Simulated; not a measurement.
# Li2ZnCl4 (Fd-3m): V_Cl, q = +1, part 2 of 2

Aim: the structure, spin and electronic states of V_Cl in Li2ZnCl4 (Fd-3m) with charge +1. The model is a cell of 56 host atoms with 1 Cl taken out.

Plane-wave PAW DFT, PBEsol; relaxation and single points of a defect supercell at fixed charge in a uniform background.

So far: Starting point; Relaxing the atoms, PBEsol.

## (3) Single point

Level of this step: plane-wave PAW DFT, PBEsol; single point of a charged defect supercell on the structure relaxed with PBEsol.

This run also reports how far each state near the gap is spread.

qp1.point/input.yaml

```yaml
crystal:
  checkpoint: "../qp1.relax.run"
  host: checkpoint
total_charge: 1
basis:
  ecutwfc: 420
  xc_grid: 2
hamiltonian:
  xc: pbesol
kpoints:
  mp_grid: { grid: [1, 1, 1] }
scf:
  occupations: { method: fixed }
  max_iter: 80
output:
  forces: true
  eigenvalues: true
  charged_corrections:
    epsilon: 3.24
    static_epsilon: 8.06
    defect_position: [0.378276, 0.621724, 0.621724]
  eigenstates: { localisation: true }
  populations: true
  band_densities: [{ bands: [v1, v1] }, { bands: [c1, c1] }]
  write_density: true
  write_potential: true
  volumetric_format: npy
checkpoint:
  read: "../qp1.relax.run"
  write: "../qp1.point.run"
  compress: false
  write_wavefunctions: false
  write_every: 100000
```

On the command line:

```
> dft run input.yaml --threads 4 --pin off --max-ram 6594MiB --backend cpu --events-out ev --progress --plain --runs-dir out
```

Numbers of over 12 decimals in the logs are rounded to 6 here.

Log:

```text
[...]
crystal.checkpoint: the structure is that of <dir>, a `relax` run, at its step 7: its result, under pbesol at a charge of 1 e; 55 atoms read, 0 with a starting moment; crystal.structure_sha256 for this input is
[...]
Crystal: 55 atoms, lattice volume = 1070.969 Å³
Basis set: ecut = 420 eV, 20863 PW (Γ), exchange–correlation on 144×144×144 points (8 copies of the dense FFT grid, shifted against one another)
Bands: 235, of which v1, the nominal top of the filled ones, is band 180 counted from 1 (179 counted from 0)
Symmetry: 1 space group operations
[...]
k-points: 1
[...]
Stability of the state it starts from, as read at its close in the unpolarized treatment: not read negative (Ritz values of 1 − χ₀K, real part plus size of imaginary part, from 1.0 to 1.4, by its mixing steps under no symmetry)
[...]
SCF iter   1: F=—  HF=-62467.699607 eV  |F-HF|=—  |Δ(HF+E_count)|=         —  Δρ=9.38e-7  dr2=1.58e-8  ethr=1.39e-11  ⟨swp⟩=3.0  Hψ=573  notcnv=0
[...]
SCF iter   2: F=-62467.699607 eV  HF=-62467.699607 eV  |F-HF|=9.45e-9  |Δ(HF+E_count)|=   7.31e-9  Δρ=4.95e-7  dr2=6.87e-9  ethr=4.40e-12  ⟨swp⟩=7.0  Hψ=1082  notcnv=0
SCF 1 converged in 2 iterations: F = -62467.699607 eV  dr2 = 6.87e-9
[...]
WARN: The input density's exchange-correlation potential varies sharply where the density is thin. Do not read a vacuum level from v_tot or v_xc, or from such a field of the output density. [...]
SCF converged after 2 iterations
Free energy (F): -62467.699607 eV
[...]
Internal energy: -62467.699607 eV  (E = F + TS)
E sigma→0 (E₀):  -62467.699607 eV
Fermi energy:    1.983355 eV
[...]
--- Forces (eV/Å), atoms counted from 1 ---
  atom   1  Li    -0.00093990     0.00207050     0.00165344
  atom   2  Li    -0.00078983    -0.00028660    -0.00244618
  [... 3 atoms left out ...]
  atom   6  Li    -0.00121961     0.00218768     0.00216266
  [... 5 atoms left out ...]
  atom  12  Li    -0.00200904     0.00046596     0.00198375
  [... 9 atoms left out ...]
  atom  22  Zn    -0.00610046     0.00535021     0.00565488
  [... 6 atoms left out ...]
  atom  29  Cl     0.00154286    -0.00049755    -0.00070908
  [... 2 atoms left out ...]
  atom  32  Cl    -0.00029782     0.00005898    -0.00008489
  [... 10 atoms left out ...]
  atom  43  Cl     0.00097225     0.00050827    -0.00079681
  [... 3 atoms left out ...]
  atom  47  Cl     0.00153338    -0.00086982    -0.00006564
  [... 2 atoms left out ...]
  atom  50  Cl    -0.00242833    -0.00002284    -0.00019077
  [... 4 atoms left out ...]
  atom  55  Cl    -0.00219931    -0.00045258    -0.00045285
  max |Σ_I F_I| component: 1.08e-5 eV/Å
--- Charged-cell corrections in eV (Makov–Payne, q = +1.000 e, ε = 3.240 of the electrons, 8.060 with the ions) ---
[...]
E_corr1          = +0.616249  (monopole, q²α_M/2εL)
  F Makov-Payne    = n/a  (the rows are of the electrons' constant alone; dft place-levels tells what screens the charge)
[...]
--- Band table (eV) ---
[...]
--- Löwdin populations: 55 sites ---
  site symbol       q [e]
     0     Li      2.3211
     1     Li      2.3439
  [... 3 atoms left out ...]
     5     Li      2.3211
  [... 5 atoms left out ...]
    11     Li      2.3211
  [... 9 atoms left out ...]
    21     Zn     10.6367
  [... 6 atoms left out ...]
    28     Cl      7.5906
  [... 2 atoms left out ...]
    31     Cl      7.5877
  [... 10 atoms left out ...]
    42     Cl      7.5906
  [... 3 atoms left out ...]
    46     Cl      7.5906
  [... 2 atoms left out ...]
    49     Cl      7.5877
  [... 4 atoms left out ...]
    54     Cl      7.5877
  spilling = 0.006750 (of n_electrons = 360.000000)
--- Band densities, each state counted as filled ---
  window                                       electrons  max residual (eV)  cut levels
  bands: [v1, v1]                               2.000000             1.6e-9           1
  bands: [c1, c1]                               2.000000             5.7e-5           0
```

The job ended after 5.3 s (4 threads of Arm Neoverse V2, shared host; peak memory 1.1 GiB; 19 s of CPU time).

States next to the filling edge at the first k-point, on the run's own zero (eigenstates.tsv). The participation number counts the atoms that a state is spread over, of 55; bands count from 0.

```tsv
spin	band	energy (eV)	occupation	participation	largest share on	share
both	174	1.809	2.00	20.5	Cl46	0.09
both	175	1.823	2.00	20.1	Cl25	0.08
both	176	1.823	2.00	20.0	Cl26	0.08
both	177	1.970	2.00	35.0	Cl30	0.04
both	178	1.983	2.00	34.1	Cl30	0.05
both	179	1.983	2.00	34.1	Cl42	0.05
both	180	6.142	0.00	29.0	Zn22	0.11
both	181	6.371	0.00	30.9	Zn17	0.07
both	182	7.147	0.00	8.5	Zn22	0.31
both	183	7.930	0.00	12.4	Zn17	0.20
both	184	7.965	0.00	15.2	Zn21	0.18
```

Under PBEsol at the zone centre alone, the highest filled state is spread over 34 of 55 atoms, and the lowest empty one, 4.16 eV above it, is spread over 29 of 55 atoms.

Valence electrons by atom (Löwdin), nearest atoms first, with the excess over far atoms of the same element, which can also hold differences between inequivalent host sites (the log counts sites from 0):

```tsv
atom	distance from the centre (Å)	electrons	excess
Li12	2.84	2.321	-0.022
Li1	2.85	2.321	-0.022
Li6	2.85	2.321	-0.022
Zn22	3.24	10.637	0.012
Cl55	3.48	7.588	0.001
Cl50	3.49	7.588	0.001
Cl32	3.49	7.588	0.001
Cl47	3.53	7.591	0.004
```

Smooth density of the highest filled band in the ac plane at fractional y = 0.622, through the centre, with atoms of Li and Cl within 0.45 Å of it.

Ten steps, logarithmic in the rise over the least value, from '0' (0.00 × 1e-2 Å⁻³) to '9' (3.09 × 1e-2 Å⁻³), each cell a mean:
```
02578741022210012444310122211
35589963100000024677531001112
68868863100000135677642000113
68996542100000246755531111013
47885321000000246775311112101
13443100000000124554200234431
10111000000000012222112457774
41000000000000000000124678997
41000000000000000000135798897
31000000000000000010135899775
10000000000000000111014688753
00012211000000001233201355431
01345542100000002466420011100
24567764200000133588641000000
35776764210011357667641000000
35775653210011368864420000000
14565431111100246763100000000
01333200123431013431000122210
10011101356764200000001345543
31001123578987410000013577875
32101135788997420000024676886
32110125799676410000024787775
21121014689764200000013577754
01344311356542000111001345431
```
Columns run along a (10.2 Å), rows up along c (10.2 Å). Atoms in or near the plane, at fractional coordinates: Li at (0.38, 0.34), Li at (0.87, 0.88), Li at (0.12, 0.13), Li at (0.66, 0.62), Cl at (0.88, 0.12), Cl at (0.37, 0.12), Cl at (0.88, 0.63), Cl at (0.14, 0.37), Cl at (0.63, 0.86), Cl at (0.12, 0.88), Cl at (0.62, 0.38).

Smooth density of the lowest empty band in the ac plane at fractional y = 0.622, through the centre, with atoms of Li and Cl within 0.45 Å of it.

Ten even steps from '_' (0.00 × 1e-2 Å⁻³) to '@' (2.24 × 1e-2 Å⁻³), each cell a mean:
```
__________________________....____________________________
______..==--______________________..::..__________________
____::--####..__________________::--::..__________________
__..++%%@@++____________________::--..____________________
____::==--________________________..______________________
________________..________________________________________
______________....________________________________________
____________________________________________________....__
____________________________________________________..::__
______________________________..________________..::::..__
__________________________........________________..______
....____________________..........________________________
..______________________........________________________..
____..----::________________________..::..________________
____::::....______________________....==::________________
____....________________________..--====__________________
__________________________________..::______....__________
________________________________________........__________
________________________________________......____________
________________________________________..______--==--____
______________________..::____________________::==::..____
____________________..::::____________________..--..______
..__________________::::________..________________________
..__________________________....________________________..
```
Columns run along a (10.2 Å), rows up along c (10.2 Å). Atoms in or near the plane, at fractional coordinates: Li at (0.38, 0.34), Li at (0.87, 0.88), Li at (0.12, 0.13), Li at (0.66, 0.62), Cl at (0.88, 0.12), Cl at (0.37, 0.12), Cl at (0.88, 0.63), Cl at (0.14, 0.37), Cl at (0.63, 0.86), Cl at (0.12, 0.88), Cl at (0.62, 0.38).

Electrostatic potential energy in the ac plane at fractional y = 0.622, through the centre, with atoms of Li and Cl within 0.45 Å of it. With pseudopotentials it is smooth inside the atoms' cores, unlike the true potential.

Ten even steps from '0' (-46 eV) to '9' (9 eV), each cell a mean:
```
99877999999999999989999998999
97312699999999997535899865689
95000389999999984001589742479
96201589999999984000589854589
99766899999999997434899988899
99999999999999999888999999999
99999999999999999999999987789
99999999999999999876799841258
99999999999999998743588710027
99999999999999999743589730038
99999999999999999877899976679
99999999999999999999999999999
99888899999999998778999999999
98632489998889985213799999999
98300169985568983000699999999
98400269973248984102799999999
99854689985468998657899999999
99999999998889999999999999999
99988999998899999999999988899
98756899863369999999999742369
98523699720027999999999500038
98645799720027999999999610048
99888999963368999999999864589
99999999998899999999999999999
```
Columns run along a (10.2 Å; values clipped at the 3rd and 97th percentile), rows up along c (10.2 Å). Atoms in or near the plane, at fractional coordinates: Li at (0.38, 0.34), Li at (0.87, 0.88), Li at (0.12, 0.13), Li at (0.66, 0.62), Cl at (0.88, 0.12), Cl at (0.37, 0.12), Cl at (0.88, 0.63), Cl at (0.14, 0.37), Cl at (0.63, 0.86), Cl at (0.12, 0.88), Cl at (0.62, 0.38).

From the caveats of place-levels on the PBEsol run of this state at the zone centre alone, each cut to its opening words:

- charge +1: how wide its charge is, is not read beside other atoms or cores, and a band state would take no correction
- charge +1: its only k-point is the zone centre, where a defect's energies can be off by tenths of an eV or more

## (4) Outcome

```json
{"charge": "+1", "total moment": "none, the run has no spin polarisation", "energy gained in the first finished relaxation of this state as set up": "1.32 eV, from the randomly displaced start", "largest displacement from the ideal sites": "0.96 Å", "atoms nearest to the centre": "Li 2.84, Li 2.85, Li 2.85, Zn 3.24, Cl 3.48, Cl 3.49, Cl 3.49, Cl 3.53, Cl 3.53, Cl 3.54, Cl 3.54, Cl 3.54, Cl 3.54 Å", "correction by place-levels, image charge and alignment (PBEsol)": "0.05 eV", "highest filled state at the first k-point": "spread over 34 of 55 atoms", "lowest empty state at the first k-point": "4.16 eV above it, spread over 29 of 55 atoms"}
```

**Reading.** At charge +1 the cell relaxes by 1.32 eV from its start (a figure that depends in part on that start) in its first finished relaxation; after the last one (PBEsol) atoms stand up to 0.96 Å from the ideal sites; at the first k-point the highest filled state is spread over 34 of 55 atoms and the lowest empty one lies 4.16 eV above it. place-levels (PBEsol) holds charge +1 at 0 μB, and puts (+1/0) at 3.45 eV (no change of the lowest state) above the valence top, with a gap of 4.19 eV. The energy fell by 1.318 eV from the randomly displaced start; against the sites as typed, Zn22 ends farthest off, by 0.96 Å, once the mean shift is taken out. Keep in mind: sampling at the zone centre alone can move energies of charged and open-shell states by tenths of an eV or more in cells of this size; PBEsol makes the gap too small and tends to spread out bound carriers.

[Logs are printed without paths, hosts, clocks, repeated set-up lines and the standing remarks that a program may print on its own settings, such as how far it seeks lower states.]

[Hosts, paths, dates, database ids (printed as entryN), source tags and the programs' standing remarks are cut or masked in the printed files.]

[A defect's name tells the site on which it was built; relaxed atoms can leave that site.]

[For some hosts the program warned that the k-mesh of the response run may be too coarse for force constants and the static dielectric constant; such warnings are not shown here.]
